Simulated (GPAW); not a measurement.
# CdI2 (P-3m1): G0W0 on several meshes in GPAW

Wanted: mesh dependence and cost of G0W0 for CdI2 (P-3m1).

Method: PBE and many-body steps on it, plane waves, in GPAW 26.7.0.

Most raw output is cut from this account.

## (1) Starting point

Symmetry: P-3m1, No. 164, trigonal system. The conventional cell has a = 4.244 Å, b = 4.244 Å, c = 6.859 Å, α = 90.00°, β = 90.00°, γ = 120.00°. Nearest to Cd lie 6 I at 2.99 Å. Nearest to I lie 3 Cd at 2.99 Å. Farther neighbours and most contacts between anions are not listed.

As a file:

```xyz
3
Lattice="4.2440 0.0000 0.0000 -2.1220 3.6754 0.0000 0.0000 0.0000 6.8590" Properties=species:S:1:pos:R:3 pbc="T T T"
Cd    0.0000    0.0000    0.0000
I     0.0000    2.4503    1.7093
I     2.1220    1.2251    5.1497
```

The cell and positions come from the Crystallography Open Database and are kept as given unless a step says otherwise. Spin-orbit coupling is left out unless a step names it.

## (2) Empty states on the mesh, 3×3×2 mesh, 370 bands

This step: GPAW 26.7.0; DFT, PBE, plane waves, PAW.

The sums over transitions need many empty states on a uniform mesh; this step solves for them.

The input, run.py:

```python
import json
import numpy as np
from gpaw.mpi import world
from gpaw import GPAW

calc = GPAW('gs.gpw').fixed_density(kpts={'size': (3, 3, 2), 'gamma': True},
    parallel={'domain': 1, 'band': 1},
    txt='nscf.txt')
calc.diagonalize_full_hamiltonian(nbands=370)
calc.write('full.gpw', mode='all')
res = {}
kpts = calc.get_ibz_k_points()
res['kpts'] = kpts
res['eigenvalues'] = [calc.get_eigenvalues(kpt=k) for k in range(len(kpts))]
res['n_electrons'] = calc.get_number_of_electrons()

if world.rank == 0:
    with open('result.json', 'w') as f:
        json.dump(res, f, default=lambda x: x.tolist())
```

On the command line:

```bash
mpirun -n 4 gpaw python run.py
```

It took 37 s on 4 MPI ranks of Arm Neoverse V1, shared host; peak memory 2 GiB.

Numbers from this step:

| Item | Value |
| --- | --- |
| gap | 2.504 eV |
| k of the valence top | 0, 0, 0.5 |
| k of the conduction bottom | 0, 0, 0 |
| least direct gap | 2.637 eV |
| k points computed | 6 |
| lowest point of the top converged band, above the valence top | 122.2746 eV |

On this mesh the gap is 2.504 eV.

## (3) 3×3×2

Now the one-shot GW correction: screening in the RPA, then the self-energy of the levels asked for.

This step: G0W0 on PBE, plane waves, PAW.

The input, run.py:

```python
import json
import numpy as np
from gpaw.mpi import world
from gpaw.response.g0w0 import G0W0

gw = G0W0('full.gpw',
    filename='gw',
    kpts=[0, 1],
    bands=(11, 15),
    ecut=39,
    nbands=59,
    integrate_gamma='WS',
    ppa=True)
gw.calculate()
res = {mode: {k: v for k, v in r.items() if k != 'sigma_eskwn'}
       for mode, r in gw.all_results.items()}

if world.rank == 0:
    with open('result.json', 'w') as f:
        json.dump(res, f, default=lambda x: x.tolist())
```

On the command line:

```bash
mpirun -n 4 gpaw python run.py
```

The job ended after 9.8 s (4 MPI ranks; peak memory 1.2 GiB).

Numbers from this step:

```yaml
g0w0_gap_on_the_points_computed: 3.775 eV
least_direct_g0w0_gap_on_the_computed_points: 3.870 eV
z_at_the_valence_top: 0.8037
z_at_the_conduction_bottom: 0.8233
starting_gap_on_the_mesh: 2.504 eV
k_of_the_valence_top: 0, 0, 0.5
k_of_the_conduction_bottom: 0, 0, 0
```

The gap on the mesh goes from 2.50 eV to 3.78 eV, a correction of +1.27 eV.

## (4) Empty states on the mesh, 3×3×4 mesh, 69 bands

This step: DFT, PBE, plane waves, PAW.

The input, run.py:

```python
import json
import numpy as np
from gpaw.mpi import world
from gpaw import GPAW

calc = GPAW('gs.gpw').fixed_density(kpts={'size': (3, 3, 4), 'gamma': True},
    nbands=80,
    convergence={'bands': 69},
    txt='nscf.txt')
calc.write('full.gpw', mode='all')
res = {}
kpts = calc.get_ibz_k_points()
res['kpts'] = kpts
res['eigenvalues'] = [calc.get_eigenvalues(kpt=k) for k in range(len(kpts))]
res['n_electrons'] = calc.get_number_of_electrons()

if world.rank == 0:
    with open('result.json', 'w') as f:
        json.dump(res, f, default=lambda x: x.tolist())
```

On the command line:

```bash
mpirun -n 4 gpaw python run.py
```

Wall time 21 s (4 MPI ranks); peak memory 0.69 GiB; 82 s of CPU time.

Numbers from this step:

- gap: 2.504 eV
- k of the valence top: 0, 0, 0.5
- k of the conduction bottom: 0, 0, 0
- least direct gap: 2.637 eV
- k points computed: 10
- lowest point of the top converged band, above the valence top: 34.16 eV

On this mesh the gap is 2.504 eV.

## (5) 3×3×4

This step: G0W0 on PBE, plane waves, PAW.

The input, run.py:

```python
import json
import numpy as np
from gpaw.mpi import world
from gpaw.response.g0w0 import G0W0

gw = G0W0('full.gpw',
    filename='gw',
    kpts=[0, 2],
    bands=(11, 15),
    ecut=39,
    nbands=59,
    integrate_gamma='WS',
    ppa=True)
gw.calculate()
res = {mode: {k: v for k, v in r.items() if k != 'sigma_eskwn'}
       for mode, r in gw.all_results.items()}

if world.rank == 0:
    with open('result.json', 'w') as f:
        json.dump(res, f, default=lambda x: x.tolist())
```

On the command line:

```bash
mpirun -n 4 gpaw python run.py
```

It took 19 s on 4 MPI ranks; peak memory 1.1 GiB.

Numbers from this step:

* G0W0 gap on the points computed: 3.799 eV
* least direct G0W0 gap on the computed points: 3.886 eV
* Z at the valence top: 0.8049
* Z at the conduction bottom: 0.8251
* starting gap on the mesh: 2.504 eV
* k of the valence top: 0, 0, 0.5
* k of the conduction bottom: 0, 0, 0

Against G0W0 in GPAW (3×3×2 mesh, 59 bands, screening to 39 eV, Godby-Needs plasmon pole), the gap moves by +0.024 eV.

## (6) Side by side

Times are wall times on 4 MPI ranks of Arm Neoverse V1, shared host, good to a factor of about two.

| run | mesh | bands | screening cutoff (eV) | DFT gap (eV) | gap on the mesh (eV) | direct (eV) | time |
| --- | --- | --- | --- | --- | --- | --- | --- |
| 3×3×2 | 3×3×2 | 59 | 39 | 2.504 | 3.775 | 3.870 | 9.8 s |
| 3×3×4 | 3×3×4 | 59 | 39 | 2.504 | 3.799 | 3.886 | 19 s |

## (7) Outcome

| Quantity | Value |
| --- | --- |
| 3×3×2 | 3.775 eV |
| 3×3×4 | 3.799 eV |
| known limits | not at the basis limit; no spin-orbit coupling; coarse k mesh |

What this shows: 3×3×4: +0.024 eV against 3×3×2. Bands and cutoff are finite, so the gap is not at the basis limit. The miss can reach some tenths of an eV and take either sign; the mesh is an error of its own. These stock PAW sets were not made for GW; the filled d or f shell of I lies in the frozen core, which bears on start and correction. In the G0W0 runs levels were corrected at 2 k points alone, so a gap called «on the mesh» is the least over those, and an edge elsewhere would be missed. A denser mesh or path gives a starting gap of 2.40 eV: the GW mesh misses a band edge, so its gaps are not the fundamental one. The 3×3×2 mesh is coarse for this cell, which bears on the long-range parts of exchange and screening. Mesh or cutoff lie under what a gap needs, so these runs test behaviour and cost; their gaps are not to be quoted. The many-body steps are scalar-relativistic: spin-orbit coupling is not in them.

[Paths, hosts, dates, memory and timing lines, banners, echoed tables and standing remarks are left out of the program output.]

[Logs are printed without paths, hosts, clocks, repeated set-up lines and the standing remarks that a program may print on its own settings, such as how far it seeks lower states.]

[Runs of the session that timed out or met a known fault of the program may be left out.]

[Hosts, paths, dates, database ids (printed as entryN), source tags and the programs' standing remarks are cut or masked in the printed files.]
